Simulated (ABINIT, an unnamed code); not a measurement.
# Ho (P6_3/mmc): electron-phonon coupling, part 3 of 6

Wanted: the coupling constant λ of Ho (P6_3/mmc) at ambient pressure.

ABINIT 10.8.3; DFT PBE, scalar-relativistic, plane waves, PseudoDojo norm-conserving, 4f in core pseudopotentials.

So far. Step 4 (Ground state): The cell stands at -0.53 GPa: the relaxation ran with a smoothed and higher cutoff and on another k mesh. Step 5 (Linear response at Γ): The acoustic modes at Γ come out as far as 0.9 cm⁻¹ from zero, where they should vanish, a small numerical error. The relaxed cell has a = 3.584, c = 5.599 Å (conventional setting).

**7. Interpolated phonon bands**

anaddb transforms the dynamical matrices to force constants and back along the path; points of the mesh come back as solved, but for the sum rule and, in polar crystals, the LO-TO term at Γ; the rest is interpolation.

Input file anaddb.abi:

```
ddb_filepath "all_DDB"
output_file "anaddb.abo"
outdata_prefix "anaddb"
ifcflag 1
ngqpt 4 4 2
nqshft 1
q1shft 0.0 0.0 0.0
asr 1
chneut 0
dipdip 0
dipquad 0
quadquad 0
enunit 0
eivec 0
nph1l 93
qph1l 
    0.0 0.0 0.0 1.0
    0.05 0.0 0.0 1.0
    0.1 0.0 0.0 1.0
    0.15 0.0 0.0 1.0
    0.2 0.0 0.0 1.0
    0.25 0.0 0.0 1.0
    0.3 0.0 0.0 1.0
    0.35 0.0 0.0 1.0
    0.4 0.0 0.0 1.0
    0.45 0.0 0.0 1.0
    0.5 0.0 0.0 1.0
    0.48333333 0.03333333 0.0 1.0
    0.46666667 0.06666667 0.0 1.0
    0.45 0.1 0.0 1.0
    0.43333333 0.13333333 0.0 1.0
    0.41666667 0.16666667 0.0 1.0
    0.4 0.2 0.0 1.0
    0.38333333 0.23333333 0.0 1.0
    0.36666667 0.26666667 0.0 1.0
    0.35 0.3 0.0 1.0
    0.33333333 0.33333333 0.0 1.0
    0.3 0.3 0.0 1.0
    0.26666667 0.26666667 0.0 1.0
    0.23333333 0.23333333 0.0 1.0
    0.2 0.2 0.0 1.0
    0.16666667 0.16666667 0.0 1.0
    0.13333333 0.13333333 0.0 1.0
    0.1 0.1 0.0 1.0
    0.06666667 0.06666667 0.0 1.0
    0.03333333 0.03333333 0.0 1.0
    0.0 0.0 0.0 1.0
    0.0 0.0 0.05 1.0
    0.0 0.0 0.1 1.0
    0.0 0.0 0.15 1.0
    0.0 0.0 0.2 1.0
    0.0 0.0 0.25 1.0
    0.0 0.0 0.3 1.0
    0.0 0.0 0.35 1.0
    0.0 0.0 0.4 1.0
    0.0 0.0 0.45 1.0
    0.0 0.0 0.5 1.0
    0.05 0.0 0.5 1.0
    0.1 0.0 0.5 1.0
    0.15 0.0 0.5 1.0
    0.2 0.0 0.5 1.0
    0.25 0.0 0.5 1.0
    0.3 0.0 0.5 1.0
    0.35 0.0 0.5 1.0
    0.4 0.0 0.5 1.0
    0.45 0.0 0.5 1.0
    0.5 0.0 0.5 1.0
    0.48333333 0.03333333 0.5 1.0
    0.46666667 0.06666667 0.5 1.0
    0.45 0.1 0.5 1.0
    0.43333333 0.13333333 0.5 1.0
    0.41666667 0.16666667 0.5 1.0
    0.4 0.2 0.5 1.0
    0.38333333 0.23333333 0.5 1.0
    0.36666667 0.26666667 0.5 1.0
    0.35 0.3 0.5 1.0
    0.33333333 0.33333333 0.5 1.0
    0.3 0.3 0.5 1.0
    0.26666667 0.26666667 0.5 1.0
    0.23333333 0.23333333 0.5 1.0
    0.2 0.2 0.5 1.0
    0.16666667 0.16666667 0.5 1.0
    0.13333333 0.13333333 0.5 1.0
    0.1 0.1 0.5 1.0
    0.06666667 0.06666667 0.5 1.0
    0.03333333 0.03333333 0.5 1.0
    0.0 0.0 0.5 1.0
    0.5 0.0 0.5 1.0
    0.5 0.0 0.45 1.0
    0.5 0.0 0.4 1.0
    0.5 0.0 0.35 1.0
    0.5 0.0 0.3 1.0
    0.5 0.0 0.25 1.0
    0.5 0.0 0.2 1.0
    0.5 0.0 0.15 1.0
    0.5 0.0 0.1 1.0
    0.5 0.0 0.05 1.0
    0.5 0.0 0.0 1.0
    0.33333333 0.33333333 0.5 1.0
    0.33333333 0.33333333 0.45 1.0
    0.33333333 0.33333333 0.4 1.0
    0.33333333 0.33333333 0.35 1.0
    0.33333333 0.33333333 0.3 1.0
    0.33333333 0.33333333 0.25 1.0
    0.33333333 0.33333333 0.2 1.0
    0.33333333 0.33333333 0.15 1.0
    0.33333333 0.33333333 0.1 1.0
    0.33333333 0.33333333 0.05 1.0
    0.33333333 0.33333333 0.0 1.0
```

Input file mrgddb.in:

```
all_DDB
merged
8
dfpt_gammao_DDB
dfpt_qo_DS1_DDB
dfpt_qo_DS2_DDB
dfpt_qo_DS3_DDB
dfpt_qo_DS4_DDB
dfpt_qo_DS5_DDB
dfpt_qo_DS6_DDB
dfpt_qo_DS7_DDB
```

Run with:

```bash
> mrgddb < mrgddb.in > mrgddb.log
> OMP_NUM_THREADS=1 anaddb anaddb.abi > anaddb.log
```

Numbers of over 12 decimals in the logs are rounded to 6 here.

anaddb.abo, the main output file:

```text
[banners, grids, parts of the stress and lines that vanish by symmetry left out]
-outvars_anaddb: echo values of input variables ----------------------

 Flags :
[...]
Phonon wavevector (reduced coordinates) :  0.00000  0.00000  0.00000
 Phonon energies in Hartree :
[...]
Phonon frequencies in cm-1    :
-  0.000000E+00  0.000000E+00  0.000000E+00  6.534350E+01  6.534350E+01
-  1.108828E+02
[...]
Phonon wavevector (reduced coordinates) :  0.05000  0.00000  0.00000
 Phonon energies in Hartree :
[...]
Phonon frequencies in cm-1    :
-  9.407383E+00  9.880916E+00  1.569282E+01  6.585437E+01  6.699134E+01
-  1.109931E+02
[...]
Phonon wavevector (reduced coordinates) :  0.10000  0.00000  0.00000
 Phonon energies in Hartree :
[...]
Phonon frequencies in cm-1    :
-  1.862306E+01  1.938598E+01  3.092764E+01  6.746244E+01  7.135738E+01
-  1.112383E+02
[...]
Phonon wavevector (reduced coordinates) :  0.15000  0.00000  0.00000
 Phonon energies in Hartree :
[...]
Phonon frequencies in cm-1    :
-  2.746628E+01  2.814436E+01  4.526483E+01  7.032546E+01  7.712354E+01
-  1.113960E+02
[...]
Phonon wavevector (reduced coordinates) :  0.20000  0.00000  0.00000
 Phonon energies in Hartree :
[...]
Phonon frequencies in cm-1    :
-  3.577851E+01  3.583172E+01  5.828972E+01  7.450569E+01  8.296825E+01
-  1.111929E+02
[...]
Phonon wavevector (reduced coordinates) :  0.25000  0.00000  0.00000
 Phonon energies in Hartree :
[...]
Phonon frequencies in cm-1    :
-  4.224935E+01  4.342966E+01  6.959482E+01  7.977977E+01  8.802111E+01
-  1.104073E+02
  Phonon wavevector (reduced coordinates) :  0.30000  0.00000  0.00000
 Phonon energies in Hartree :
[...]
Phonon frequencies in cm-1    :
-  4.736160E+01  5.030752E+01  7.871356E+01  8.558672E+01  9.203792E+01
-  1.089547E+02
  Phonon wavevector (reduced coordinates) :  0.35000  0.00000  0.00000
 Phonon energies in Hartree :
[...]
Phonon frequencies in cm-1    :
-  5.123356E+01  5.627737E+01  8.504386E+01  9.116878E+01  9.542525E+01
-  1.069491E+02
  Phonon wavevector (reduced coordinates) :  0.40000  0.00000  0.00000
 Phonon energies in Hartree :
[...]
Phonon frequencies in cm-1    :
-  5.394441E+01  6.110536E+01  8.834284E+01  9.577370E+01  9.861549E+01
-  1.047444E+02
  Phonon wavevector (reduced coordinates) :  0.45000  0.00000  0.00000
 Phonon energies in Hartree :
[...]
Phonon frequencies in cm-1    :
-  5.555028E+01  6.437721E+01  8.957122E+01  9.879531E+01  1.010342E+02
-  1.029389E+02
  Phonon wavevector (reduced coordinates) :  0.50000  0.00000  0.00000
 Phonon energies in Hartree :
[...]
Phonon frequencies in cm-1    :
-  5.608226E+01  6.555984E+01  8.985109E+01  9.984671E+01  1.019213E+02
-  1.022244E+02
  Phonon wavevector (reduced coordinates) :  0.48333  0.03333  0.00000
 Phonon energies in Hartree :
[...]
Phonon frequencies in cm-1    :
-  5.666421E+01  6.573970E+01  8.975920E+01  9.978467E+01  1.017195E+02
-  1.019722E+02
  Phonon wavevector (reduced coordinates) :  0.46667  0.06667  0.00000
 Phonon energies in Hartree :
[...]
Phonon frequencies in cm-1    :
-  5.834017E+01  6.627846E+01  8.943305E+01  9.965946E+01  1.011260E+02
-  1.012243E+02
  Phonon wavevector (reduced coordinates) :  0.45000  0.10000  0.00000
 Phonon energies in Hartree :
[...]
Phonon frequencies in cm-1    :
-  6.092146E+01  6.717345E+01  8.876499E+01  9.961107E+01  1.000072E+02
-  1.001748E+02
[...]
Phonon wavevector (reduced coordinates) :  0.10000  0.00000  0.50000
 Phonon energies in Hartree :
[...]
Phonon frequencies in cm-1    :
-  5.100468E+01  5.100468E+01  5.269352E+01  5.269352E+01  8.453722E+01
-  8.453722E+01
  Phonon wavevector (reduced coordinates) :  0.15000  0.00000  0.50000
 Phonon energies in Hartree :
[...]
Phonon frequencies in cm-1    :
-  5.468038E+01  5.468038E+01  5.701414E+01  5.701414E+01  8.745565E+01
-  8.745565E+01
  Phonon wavevector (reduced coordinates) :  0.20000  0.00000  0.50000
 Phonon energies in Hartree :
[...]
Phonon frequencies in cm-1    :
-  5.901156E+01  5.901156E+01  6.083870E+01  6.083870E+01  9.094887E+01
-  9.094887E+01
  Phonon wavevector (reduced coordinates) :  0.25000  0.00000  0.50000
 Phonon energies in Hartree :
[...]
Phonon frequencies in cm-1    :
-  6.349825E+01  6.349825E+01  6.366850E+01  6.366850E+01  9.437568E+01
-  9.437568E+01
  Phonon wavevector (reduced coordinates) :  0.30000  0.00000  0.50000
 Phonon energies in Hartree :
[...]
Phonon frequencies in cm-1    :
-  6.549776E+01  6.549776E+01  6.771777E+01  6.771777E+01  9.718216E+01
-  9.718216E+01
  Phonon wavevector (reduced coordinates) :  0.35000  0.00000  0.50000
 Phonon energies in Hartree :
[...]
Phonon frequencies in cm-1    :
-  6.652228E+01  6.652228E+01  7.133447E+01  7.133447E+01  9.911636E+01
-  9.911636E+01
[...]
Phonon wavevector (reduced coordinates) :  0.33333  0.33333  0.05000
 Phonon energies in Hartree :
[...]
Phonon frequencies in cm-1    :
-  7.776647E+01  7.776647E+01  8.544437E+01  8.544437E+01  9.181609E+01
-  1.012354E+02
  Phonon wavevector (reduced coordinates) :  0.33333  0.33333  0.00000
 Phonon energies in Hartree :
[...]
Phonon frequencies in cm-1    :
-  8.086505E+01  8.086505E+01  8.256973E+01  8.256973E+01  9.174936E+01
-  1.012869E+02
-
```

Numbers from this step:

* lowest frequency on the path: 0 cm⁻¹

Anaddb. The phonon branches at the labelled points (cm⁻¹):

```csv
point,branch 1,branch 2,branch 3,branch 4,branch 5,branch 6
Γ,0,0,0,65,65,111
halfway,42,43,70,80,88,110
M,56,66,90,100,102,102
halfway,68,70,86,96,97,100
K,81,81,83,83,92,101
halfway,49,50,68,88,92,109
Γ,0,0,0,65,65,111
halfway,26,26,46,61,61,104
A,48,48,48,48,82,82
halfway,64,64,64,64,94,94
L,67,67,76,76,101,101
halfway,56,56,89,89,102,102
H,51,51,97,97,102,102
halfway,57,57,75,75,97,97
A,48,48,48,48,82,82
jump to L,67,67,76,76,101,101
halfway,62,63,82,93,101,102
M,56,66,90,100,102,102
jump to H,51,51,97,97,102,102
halfway,62,62,93,97,97,100
K,81,81,83,83,92,101
```

The phonon branches as a text plot (rows in cm⁻¹):

```
    109 |******          *******
    105 |      *                *            ** *
    100 |      **********               *****  * **      ********
     95 |     **   *  ***        *    **      ***  **      * **
     91 |    *****  ***  *                   *       *    * *  **
     86 |    **   **     **       * **      *    *    *  * *    *
     81 |   *       ***   **       *       *      *    ** *
     77 |  ***      * ***  *      *       *        *     *      *
     72 | **       *   *    *           **                     *
     67 |**     ***     **  ***        ****         *    *  *
     63 |      *  *     * *    ***    *    *         *   ***
     58 |   * * **               *   *      *     ***      ** *
     53 |     **                    **       ** **   **      *
     49 |    *           * *      ***          *       **
     44 |  *                    * *
     39 |                 *
     35 |   *               *    *
     30 | **               *
     26 |  *                    *
     21 | *                 *  *
     16 |*                  **
     12 |*                   * *
      7 |                    *
      2 |                     *
         Γ      M    K        Γ   A       L    H       A|L M|H  K
```

All branches are real along the path.

**8. Sums over the zone**

Sums over the zone need many more wavevectors than were solved, so the interpolation is sampled on a dense mesh.

Input file anaddb.abi:

```
ddb_filepath "all_DDB"
output_file "anaddb.abo"
outdata_prefix "anaddb"
ifcflag 1
ngqpt 4 4 2
nqshft 1
q1shft 0.0 0.0 0.0
asr 1
chneut 0
dipdip 0
dipquad 0
quadquad 0
prtdos 2
ng2qpt 14 14 8
dosdeltae 4.5563e-06
ntemper 11
temperinc 100.0
tempermin 0.0
```

Run with:

```bash
> OMP_NUM_THREADS=1 anaddb anaddb.abi > anaddb.log
```

anaddb.abo, the main output file:

```text
[banners, grids, parts of the stress and lines that vanish by symmetry left out]
-outvars_anaddb: echo values of input variables ----------------------

 Flags :
     ifcflag         1
 Miscellaneous information :
         asr         1
      chneut         0
 Interatomic Force Constants Inputs :
      dipdip         0
     dipquad         0
    quadquad         0
      ifcana         0
      ifcout         0
 Description of grid 1 :
        brav         1
       ngqpt         4         4         2
      nqshft         1
      q1shft
                     0.00000000E+00  0.00000000E+00  0.00000000E+00
 Phonon DOS information :
   dosdeltae  4.55630000E-06
    dossmear  4.55633525E-06
 Description of grid 2 (Fourier interp. or BZ sampling):
      ng2qpt        14        14         8
      ngrids         4
      q2shft         0.00000000E+00  0.00000000E+00  0.00000000E+00

================================================================================

 read the DDB information and perform some checks

  ==== Info on the Cryst% object ====
 Real(R)+Recip(G) space primitive vectors, cartesian coordinates (Bohr,Bohr^-1):
 R(1)=  6.7720639  0.0000000  0.0000000  G(1)=  0.1476655  0.0852547  0.0000000
 R(2)= -3.3860319  5.8647794  0.0000000  G(2)=  0.0000000  0.1705094  0.0000000
 R(3)=  0.0000000  0.0000000 10.5803279  G(3)=  0.0000000  0.0000000  0.0945150
 Unit cell volume ucvol=  4.2021529E+02 bohr^3
 Angles (23,13,12)=  9.00000000E+01  9.00000000E+01  1.20000000E+02 degrees
 Time-reversal symmetry is present
 Reduced atomic positions [iatom, xred, symbol]:
    1)    0.3333333  0.6666667  0.2500000  Ho
    2)    0.6666667  0.3333333  0.7500000  Ho

 DDB file with 8 blocks has been read.

================================================================================

 Calculation of the interatomic forces

       Homogeneous q point set in the B.Z.
 Grid q points  :       32
  1)   0.00000000E+00  0.00000000E+00  0.00000000E+00
  2)   2.50000000E-01  0.00000000E+00  0.00000000E+00
  3)   5.00000000E-01  0.00000000E+00  0.00000000E+00
  4)  -2.50000000E-01  0.00000000E+00  0.00000000E+00
  5)   0.00000000E+00  2.50000000E-01  0.00000000E+00
  6)   2.50000000E-01  2.50000000E-01  0.00000000E+00
  7)   5.00000000E-01  2.50000000E-01  0.00000000E+00
  8)  -2.50000000E-01  2.50000000E-01  0.00000000E+00
  9)   0.00000000E+00  5.00000000E-01  0.00000000E+00
 10)   2.50000000E-01  5.00000000E-01  0.00000000E+00
 11)   5.00000000E-01  5.00000000E-01  0.00000000E+00
 12)  -2.50000000E-01  5.00000000E-01  0.00000000E+00
 13)   0.00000000E+00 -2.50000000E-01  0.00000000E+00
 14)   2.50000000E-01 -2.50000000E-01  0.00000000E+00
[...]
26)   2.50000000E-01  5.00000000E-01  5.00000000E-01
 27)   5.00000000E-01  5.00000000E-01  5.00000000E-01
 28)  -2.50000000E-01  5.00000000E-01  5.00000000E-01
 29)   0.00000000E+00 -2.50000000E-01  5.00000000E-01
 30)   2.50000000E-01 -2.50000000E-01  5.00000000E-01
 31)   5.00000000E-01 -2.50000000E-01  5.00000000E-01
 32)  -2.50000000E-01 -2.50000000E-01  5.00000000E-01

 The interatomic forces have been obtained

================================================================================

 Calculation of phonon density of states

 Average speed of sound partial sums:     0.9161810085E-03 (at units)
-                                   =           2.0043 [km/s]

 Debye frequency from partial sums:     0.4767686151E-03 (Ha)
-                                 =     0.3136986791E+01 (THz)
-Debye temperature from partial sums:     0.1505516213E+03 (K)

 Average speed of sound:     0.9500725700E-03 (at units)
-                      =           2.0785 [km/s]

 Debye frequency from DOS:     0.4944053405E-03 (Ha)
-                        =     0.3253030869E+01 (THz)
-Debye temperature from DOS:     0.1561208587E+03 (K)

-
```

This step gave:

```yaml
share_of_modes_beyond_3i_cm_minus1_on_the_dense_interpolated_mesh: 0
zero_point_energy_per_atom: 14.44 meV
heat_capacity_at_300_k: 24.64 J/(mol atoms K)
vibrational_entropy_at_300_k: 50.79 J/(mol atoms K)
```

The phonon density of states has structure finer than the step of the table below, so its rows give means over 5 cm⁻¹, whole bins alone (the curve runs from -30 to 141 cm⁻¹). Peaks (cm⁻¹: height): 57.0: 0.112, 101.0: 0.234.

Tetrahedra. Table of phonon density of states by wavenumber; means over each step:

```csv
wavenumber (cm⁻¹),phonon density of states (1/cm⁻¹/cell)
0,5.0e-6
5,1.3e-4
10,4.8e-4
15,0.00179
20,0.00365
25,0.00586
30,0.00897
35,0.0133
40,0.0194
45,0.0298
50,0.0562
55,0.104
60,0.0894
65,0.0838
70,0.0665
75,0.0697
80,0.0898
85,0.0924
90,0.0851
95,0.100
100,0.168
105,0.0827
110,0.0274
115,0
```

Harmonic thermodynamic functions per atom, summed over the density of states scaled to three modes an atom; melting is ignored. Thermodynamic functions:

```csv
T (K),F_vib (meV/atom),S (J/mol-atom/K),C_V (J/mol-atom/K)
0,14.44,0,0
50,12.58,10.73,16.65
100,3.19,24.57,22.38
200,-31.58,40.87,24.26
300,-79.41,50.79,24.64
400,-135.9,57.9,24.77
500,-198.9,63.43,24.83
600,-267,67.96,24.87
700,-339.5,71.8,24.89
800,-415.7,75.12,24.9
900,-495.1,78.06,24.91
1000,-577.4,80.68,24.92
```

At 300 K the heat capacity has reached 99 % of the Dulong-Petit value.

**9. Levels on a dense mesh**

The coupling is a sum over pairs of states at the Fermi level and needs a much denser mesh than the density does.

Input file nscf.abi:

```
# bands on a dense mesh
iscf -2
getden_filepath "gso_DEN"
tolwfr 1.0d-16
nbdbuf 2
prtwf 1

# basis, mesh and filling
ecut 21.0
ngkpt 24 24 12
nshiftk 1
shiftk 0.0 0.0 0.0
istwfk *1
occopt 7
tsmear 0.01
nband 18
nstep 100
diemac 1000000.0
prtebands 0
prtgsr 0

# cell and atoms
acell 3*1.0 Angstrom
rprim 
    3.583621872 0.0 0.0
    -1.791810936 3.103507578 0.0
    0.0 0.0 5.598868385
ntypat 1
znucl 67
natom 2
typat 1 1
xred 
    1/3 2/3 0.25
    2/3 1/3 0.75
pp_dirpath "./pseudo"
pseudos "Ho.upf"
```

Run with:

```bash
> OMP_NUM_THREADS=1 mpirun -n 16 abinit nscf.abi > nscf.log
```

nscf.abo, the main output file:

```text
[banners, grids, parts of the stress and lines that vanish by symmetry left out]
- input  file    -> nscf.abi
- output file    -> nscf.abo
- root for input  files -> nscfi
[...]
Symmetries : space group P6_3/m m c (#194); Bravais hP (primitive hexag.)
[...]
mpw =        1956          nfft =       40500          nkpt =         427
[...]
== DATASET  1 ==================================================================
[...]
cutoff_energies: {ecut:  21.0, pawecutdg:  -1.0, }
[...]
-outvars: echo values of variables after computation
            acell      1.8897261259E+00  1.8897261259E+00  1.8897261259E+00 Bohr
================================================================================
```

[end of part 3 of 6]

[Host names and launcher messages were left out of these logs when they were recorded.]

[Logs are printed without paths, hosts, clocks, repeated set-up lines and the standing remarks that a program may print on its own settings, such as how far it seeks lower states.]

[Hosts, paths, dates, database ids (printed as entryN), source tags and the programs' standing remarks are cut or masked in the printed files.]
